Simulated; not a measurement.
# Predicting a coupling of FePt3 (Isoferroplatinum) from a short series in isotropic strain

How does one exchange coupling of FePt3 (Isoferroplatinum) follow strain? One row of the series is withheld as a test of the fit.

Method: PBEsol; plane-wave spin-polarised DFT, collinear, PAW, exchange couplings from one run's states; PAW set soft_1.

In doubt: couplings from runs with rigid moments are approximate, which bears on exchange couplings and what follows from them.

## (1) The structure

The structure is cubic, space group Pm-3m (No. 221). The conventional cell has a = 3.864 Å, b = 3.864 Å, c = 3.864 Å, α = 90.00°, β = 90.00°, γ = 90.00°. Nearest to Fe lie 12 Pt at 2.73 Å. Pt has 8 Pt at 2.73 Å and 4 Fe at 2.73 Å nearest. Nearest to Pt lie 4 Fe at 2.73 Å and 8 Pt at 2.73 Å. Farther neighbours are not listed.

## (2) The reference run

input.yaml reads:

```yaml
crystal:
  lattice:
    - [3.864, 0.0, 0.0]
    - [0.0, 7.728, 0.0]
    - [0.0, 3.864, 3.864]
  atoms:
    - { symbol: Fe, position: [0.0, 0.0, 0.0], spin: 3.2 }
    - { symbol: Fe, position: [0.0, 0.5, 0.0], spin: -3.2 }
    - { symbol: Pt, position: [0.0, 0.0, 0.5] }
    - { symbol: Pt, position: [0.0, 0.5, 0.5] }
    - { symbol: Pt, position: [0.5, 0.75, 0.5] }
    - { symbol: Pt, position: [0.5, 0.25, 0.5] }
    - { symbol: Pt, position: [0.5, 0.25, 0.0] }
    - { symbol: Pt, position: [0.5, 0.75, 0.0] }
magnetization:
  spin_polarized: true
kpoints:
  mp_grid: { grid: [10, 5, 10] }
  band_path:
    path:
      - [0.0, 0.0, 0.0]
      - [0.0, -0.5, 0.0]
      - [0.0, -1.0, -0.5]
      - [0.0, 0.0, 0.0]
      - [-0.5, 0.0, 0.0]
      - [-0.5, -0.5, 0.0]
      - [-0.5, -1.0, -0.5]
    npoints: 11
hamiltonian:
  xc: pbesol
  pseudopotentials: { kind: paw, paw: { folder: soft_1 }, xc_functional: pbe }
scf:
  occupations: { method: fermi_dirac, width: 0.1 }
  lower_state_search: "off"
output:
  write_bands: true
  eigenstates:
    nscf_kmesh: { grid: [10, 5, 10] }
    top_band: c140
    exchange_couplings: { magnetic: [{ species: Fe }], moments: rigid }
checkpoint:
  read: ground.run
```

The run is started by

```sh
> dft run input.yaml --threads 4 --pin off --max-ram 8192MiB --backend cpu --events-out ev --progress --plain --runs-dir out
```

Numbers of over 12 decimals in the logs are rounded to 6 here.

Output:

```text
[...]
k-point 0 ↑: bands = [... 66 lower, 22.1541, 22.6365, 22.6538, 22.6538, 22.7054, 22.8558, 22.8558, 23.6272, ... 14 higher]
  k-point 1 ↑: bands = [... 66 lower, 21.9442, 22.0331, 22.0624, 22.6508, 22.6542, 22.7374, 22.8566, 23.0216, ... 14 higher]
  k-point 2 ↑: bands = [... 66 lower, 21.4512, 21.4862, 21.6946, 21.7134, 22.5557, 22.6145, 22.6551, 22.8173, ... 14 higher]
  k-point 71 ↓: bands = [... 66 lower, 20.9709, 21.2704, 21.2926, 21.6787, 21.8097, 22.4842, 22.5181, 22.7376, ... 14 higher]
[key lines of the parts left out:]
SCF converged after 2 iterations
Magnetization: 0.0000 μB (70.0000 up, 70.0000 down)
Free energy (F): -83211.724992 eV
Fermi energy:    22.042246 eV
```

Run time: 2 min. Hardware: 4 threads of Arm Neoverse V2, shared host; peak memory 2.1 GiB.

The state is antiferromagnetic, the couplings are taken by the formula for rigid moments, and E = −Σ J_ij e_i·e_j over ordered pairs of unit vectors. The series follows the Fe–Fe pairs at 5.46 Å that are the strongest in this run (other pairs at that distance have -5.59 to -5.59 meV and are not followed). The other runs scale the cell and the atoms with it by 1 + ε, without relaxing, and converge the same order anew.

## (3) The series

| strain ε (%) | J (meV) | mean-field temperature (K) | largest moment (μB) | cheapest rotation on the mesh | gap |
| --- | --- | --- | --- | --- | --- |
| -4 | -11.61 | 489 | 2.95 | negative | none |
| -2 | -9.97 | 402 | 3.11 | negative | none |
| -1 | ? | ? | ? | ? | ? |
| 0 | -8.5 | 339 | 3.24 | negative | none |
| +1 | -7.844 | 315 | 3.29 | negative | none |
| +2 | -7.241 | 294 | 3.34 | negative | none |
| +4 | -6.178 | 260 | 3.42 | negative | none |

The cheapest rotation is the lowest energy of a small turn of the moments; a negative one marks a state that is not the lowest by its couplings. Wanted: J at strain ε = -1 %.

## (4) The fit

J is a net of several terms, and no law is assured; as a first guess try a power of the distance, |J| ∝ d^(−n), a straight line of ln|J| against ln(1 + ε): ln|J| = a + b ln(1 + ε), with n = −b.

| x = ln(1 + ε) | y = ln\|J\| | x − x̄ | y − ȳ | fit |
| --- | --- | --- | --- | --- |
| -0.04082 | 2.452 | -0.0421 | 0.327 | 2.458 |
| -0.02020 | 2.300 | -0.0215 | 0.174 | 2.295 |
| 0 | 2.140 | -0.00132 | 0.0147 | 2.136 |
| 0.009950 | 2.060 | 0.00863 | -0.0656 | 2.057 |
| 0.01980 | 1.980 | 0.0185 | -0.146 | 1.979 |
| 0.03922 | 1.821 | 0.0379 | -0.304 | 1.826 |

With x̄ = 0.001325 and ȳ = 2.125, least squares gives b = Σ(x − x̄)(y − ȳ)/Σ(x − x̄)² = -7.896 and a = ȳ − b x̄ = 2.136. At x = -0.01005 the line gives y = 2.215, so J = -9.16 meV.

## (5) What came out

* J predicted by the fit: -9.16 meV
* J of the withheld run: -9.21 meV
* mean-field temperature of the withheld run: 368 K
* largest moment of the withheld run: 3.18 μB
* its cheapest rotation and gap: negative, none

In words: The fit predicts -9.16 meV, and the withheld run gave -9.21 meV: a miss of under 1 %. The line holds the rows used within 1 % of J. The mean exponent is n = 7.9; between neighbouring rows it runs from 7.4 to 8.2. In 7 of the 7 runs the program gave no Tyablikov temperature (state not lowest). In every row the state is not the lowest by its own couplings, so another order may lie lower. Where the cheapest rotation is negative the state is not the lowest by its own couplings, or nearly so, and the mean-field temperature can be that of another order; the fit is made on J alone. At constrained moments the reference run gives -8.53 meV for these pairs.

To bear in mind: Computed site moments are counted inside spheres whose size follows the cell. Couplings at rigid moments can miss size and sign. Atoms were strained with the cell and not relaxed. Temperatures are mean-field values for classical spins, which lie above the model's own transition. Against total energies, these couplings put the other orders at -6.3 meV («antiferro q=(0,0,1/2) +−», self-consistent 18), 103 meV («ferro +», self-consistent 81) and 91 meV («antiferro q=(1/2,1/2,1/2) +−», self-consistent 107) a magnetic atom above «antiferro q=(0,1/2,1/2) +−» (free energies at a smearing of 0.1 eV; pairs out to 10.9 Å, the last 1 Å of which moves the sums by up to 1.0e-4 meV; q in fractions of the reciprocal vectors of the smallest cell). The cell is a database entry; whether it is the phase that this substance takes at low temperature was not checked, so the results belong to this structure alone. The program's own search for lower states was off in the run that this rests on.

[Logs and program files are shortened in this print: banners, set-up blocks, solver, clock and traceback lines can be left out without a mark of their own.]

[Logs are printed without paths, hosts, clocks, repeated set-up lines and the standing remarks that a program may print on its own settings, such as how far it seeks lower states.]

[Hosts, paths, dates, database ids (printed as entryN), source tags and the programs' standing remarks are cut or masked in the printed files.]

[Where a cell is said to come from a database of computed structures, the database is the Materials Project.]
